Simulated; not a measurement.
# Charge state −2 of O_i (4-fold void) in SnO2 (P4_2/mnm), part 2 of 2

Aim: the structure, spin and electronic states of O_i (4-fold void) in SnO2 (P4_2/mnm) with charge −2. The model is a cell of 36 host atoms with 1 O put in.

Plane-wave PAW DFT, PBEsol; relaxation and single points of a defect supercell at fixed charge in a uniform background.

So far: The structure; Relaxing the atoms, PBEsol.

**3. Single point**

Level of this step: plane-wave PAW DFT, PBEsol; single point of a charged defect supercell on the structure relaxed with PBEsol.

This run also reports how far each state near the gap is spread.

qm2.point/input.yaml

```yaml
crystal:
  checkpoint: "../qm2.relax.run"
  host: checkpoint
total_charge: -2
basis:
  ecutwfc: 420
  xc_grid: 2
hamiltonian:
  xc: pbesol
kpoints:
  mp_grid: { grid: [1, 1, 1], shift: [0.25, 0.25, 0.25] }
scf:
  occupations: { method: fixed }
  max_iter: 60
output:
  forces: true
  eigenvalues: true
  charged_corrections:
    epsilon: [4.59, 4.59, 4.9]
    static_epsilon: [13.49, 13.49, 10.42]
    defect_position: [0.25, 0.25, 0.75]
  eigenstates: { localisation: true }
  populations: true
checkpoint:
  read: "../qm2.relax.run"
  write: "../qm2.point.run"
  compress: false
  write_wavefunctions: false
  write_every: 100000
```

On the command line:

```console
> dft run input.yaml --threads 2 --pin off --max-ram 3768MiB --backend cpu --events-out ev --progress --plain --runs-dir out
```

Numbers of over 12 decimals in the logs are rounded to 6 here.

The log of the run:

```text
[...]
crystal.checkpoint: the structure is that of <dir>, a `relax` run, at its step 9: its result, under pbesol at a charge of -2 e; 37 atoms read, 0 with a starting moment; crystal.structure_sha256 for this input is
[...]
Crystal: 37 atoms, lattice volume = 438.258 Å³
Basis set: ecut = 420 eV, 8561 PW (Γ), exchange–correlation on 96×96×144 points (8 copies of the dense FFT grid, shifted against one another)
Bands: 197, of which v1, the nominal top of the filled ones, is band 160 counted from 1 (159 counted from 0)
Symmetry: 1 space group operations
[...]
k-points: 1
[...]
Stability of the state it starts from, as read at its close in the unpolarized treatment: not read negative (Ritz values of 1 − χ₀K, real part plus size of imaginary part, from 1.1 to 1.6, by its mixing steps under no symmetry)
[...]
SCF iter   1: F=—  HF=-85392.167665 eV  |F-HF|=—  |Δ(HF+E_count)|=         —  Δρ=2.23e-6  dr2=1.68e-8  ethr=1.66e-11  ⟨swp⟩=3.0  Hψ=486  notcnv=0
[...]
SCF iter   2: F=-85392.167665 eV  HF=-85392.167665 eV  |F-HF|=1.46e-11  |Δ(HF+E_count)|=   1.18e-9  Δρ=1.26e-6  dr2=5.79e-9  ethr=5.24e-12  ⟨swp⟩=4.0  Hψ=466  notcnv=0
SCF 1 converged in 2 iterations: F = -85392.167665 eV  dr2 = 5.79e-9
[...]
SCF converged after 2 iterations
Free energy (F): -85392.167665 eV
[...]
Internal energy: -85392.167665 eV  (E = F + TS)
E sigma→0 (E₀):  -85392.167665 eV
Fermi energy:    10.439517 eV
[...]
--- Forces (eV/Å), atoms counted from 1 ---
  atom   1  Sn     0.00033536     0.00085183     0.00092443
  atom   2  Sn    -0.00005606     0.00004269     0.00132090
  [... 6 atoms left out ...]
  atom   9  O      0.00082558    -0.00019343    -0.00001493
  [... 15 atoms left out ...]
  atom  25  Sn     0.00013707     0.00266287    -0.00310295
  atom  26  Sn    -0.00004510    -0.00036427     0.00142904
  atom  27  Sn     0.00111956    -0.00195295    -0.00033648
  atom  28  Sn     0.00155533     0.00074905    -0.00241660
  [... 1 atom left out ...]
  atom  30  O     -0.00002320     0.00013893    -0.00003205
  atom  31  O      0.00109432    -0.00065897     0.00208891
  [... 1 atom left out ...]
  atom  33  O      0.00054659    -0.00042541    -0.00074975
  [... 1 atom left out ...]
  atom  35  O     -0.00257377     0.00099379     0.00015420
  [... 1 atom left out ...]
  atom  37  O     -0.00045175    -0.00153344    -0.00073998
  max |Σ_I F_I| component: 1.19e-5 eV/Å
[...]
F Makov-Payne    = n/a  (the rows are of the electrons' constant alone; dft place-levels tells what screens the charge)
[...]
--- Band table (eV) ---
[...]
--- Löwdin populations: 37 sites ---
  site symbol       q [e]
     0     Sn     12.3467
     1     Sn     12.3428
  [... 6 atoms left out ...]
     8      O      6.8016
  [... 15 atoms left out ...]
    24     Sn     12.4079
    25     Sn     12.3530
    26     Sn     12.3877
    27     Sn     12.3993
  [... 1 atom left out ...]
    29      O      6.7710
    30      O      6.7791
  [... 1 atom left out ...]
    32      O      6.7661
  [... 1 atom left out ...]
    34      O      6.7703
  [... 1 atom left out ...]
    36      O      6.8090
  spilling = 0.005439 (of n_electrons = 320.000000)
```

Wall time 5.3 s (2 threads of Arm Neoverse V2, shared host); peak memory 0.71 GiB.

States next to the filling edge at the first k-point, on the run's own zero (eigenstates.tsv). The participation number counts the atoms that a state is spread over, of 37; bands count from 0.

| spin | band | energy (eV) | occupation | participation | largest share on | share |
| --- | --- | --- | --- | --- | --- | --- |
| both | 154 | 8.897 | 2.00 | 10.2 | O34 | 0.19 |
| both | 155 | 9.018 | 2.00 | 12.5 | O29 | 0.13 |
| both | 156 | 9.124 | 2.00 | 13.1 | O34 | 0.17 |
| both | 157 | 9.523 | 2.00 | 5.0 | O37 | 0.38 |
| both | 158 | 9.784 | 2.00 | 5.1 | O37 | 0.30 |
| both | 159 | 10.440 | 2.00 | 3.5 | O37 | 0.43 |
| both | 160 | 11.909 | 0.00 | 36.4 | Sn28 | 0.04 |
| both | 161 | 13.254 | 0.00 | 35.7 | Sn28 | 0.05 |
| both | 162 | 13.629 | 0.00 | 29.8 | Sn27 | 0.07 |
| both | 163 | 13.733 | 0.00 | 32.4 | Sn27 | 0.06 |
| both | 164 | 14.123 | 0.00 | 31.6 | Sn15 | 0.06 |

Under PBEsol at one point at (¼, ¼, ¼), the highest filled state is spread over 3 of 37 atoms, and the lowest empty one, 1.47 eV above it, is spread over 36 of 37 atoms.

Löwdin populations of the atoms near the centre, and their excess over far atoms of the same element, which can also hold differences between inequivalent host sites (the log counts sites from 0):

```csv
atom,distance from the centre (Å),electrons,excess
O37,0.34,6.809,0.006
O33,2.23,6.766,-0.037
O30,2.23,6.771,-0.032
Sn27,2.23,12.388,0.042
Sn28,2.24,12.399,0.054
Sn25,2.34,12.408,0.063
O31,2.49,6.779,-0.024
Sn26,2.56,12.353,0.008
```

From the caveats of place-levels on the PBEsol run of this state at one point at (¼, ¼, ¼), each cut to its opening words:

- charge −2: how wide its charge is, is not read beside other atoms or cores, and a band state would take no correction
- charge −2: a band-filling correction moves a carrier to the host's band edge, which changes its energy by -0.927 eV
- charge −2: its alignment with the host at atomic sites is doubtful: the mean over the far sites moves by +0.0807 eV from their farther parts to their nearer, more than [...]
- charge −2: the far atoms show a dipole or second moment of the defect's charge, for which the correction takes or leaves out 0.205 eV: further moments aren't read, and [...]

**4. Summary of results**

| Item | Value |
| --- | --- |
| charge | −2 |
| total moment | none, the run has no spin polarisation |
| energy gained in the first finished relaxation of this state as set up | 7.04 eV, from the start as set up |
| largest displacement from the places given at the start | 0.73 Å |
| neighbours of O37 | Sn 2.09, Sn 2.18, Sn 2.25, O 2.36, O 2.37, O 2.43, O 2.48 Å |
| highest filled state at the first k-point | spread over 3 of 37 atoms |
| lowest empty state at the first k-point | 1.47 eV above it, spread over 36 of 37 atoms |

In words: At charge −2 the cell relaxes by 7.04 eV from its start (a figure that depends in part on that start) in its first finished relaxation; after the last one (PBEsol) atoms stand up to 0.73 Å from the places given at the start; at the first k-point the highest filled state is spread over 3 of 37 atoms and the lowest empty one lies 1.47 eV above it. place-levels (PBEsol) holds charge −2 at 0 μB (lowest) and 2 μB (0.88 eV over the lowest), and puts (−1/−2) at 1.16 eV (with band filling) (no change of the lowest state) above the valence top, with a gap of 0.92 eV. The energy fell by 7.040 eV from the randomly displaced start; against the sites as typed, O35 ends farthest off, by 0.73 Å, once the mean shift is taken out. Under PBEsol at one point at (¼, ¼, ¼), the place-levels run that reads this state adds a band-filling term of -0.93 eV, which it does where it finds carriers beyond a band edge of the host. What this leaves open: one k-point off the zone centre stands for the whole zone; the images are only 6.7 Å apart; PBEsol makes the gap too small and tends to spread out bound carriers; spin–orbit coupling, which can matter with heavy atoms, is left out.

[Logs are printed without paths, hosts, clocks, repeated set-up lines and the standing remarks that a program may print on its own settings, such as how far it seeks lower states.]

[Hosts, paths, dates, database ids (printed as entryN), source tags and the programs' standing remarks are cut or masked in the printed files.]

[A defect's name tells the site on which it was built; relaxed atoms can leave that site.]

[For some hosts the program warned that the k-mesh of the response run may be too coarse for force constants and the static dielectric constant; such warnings are not shown here.]
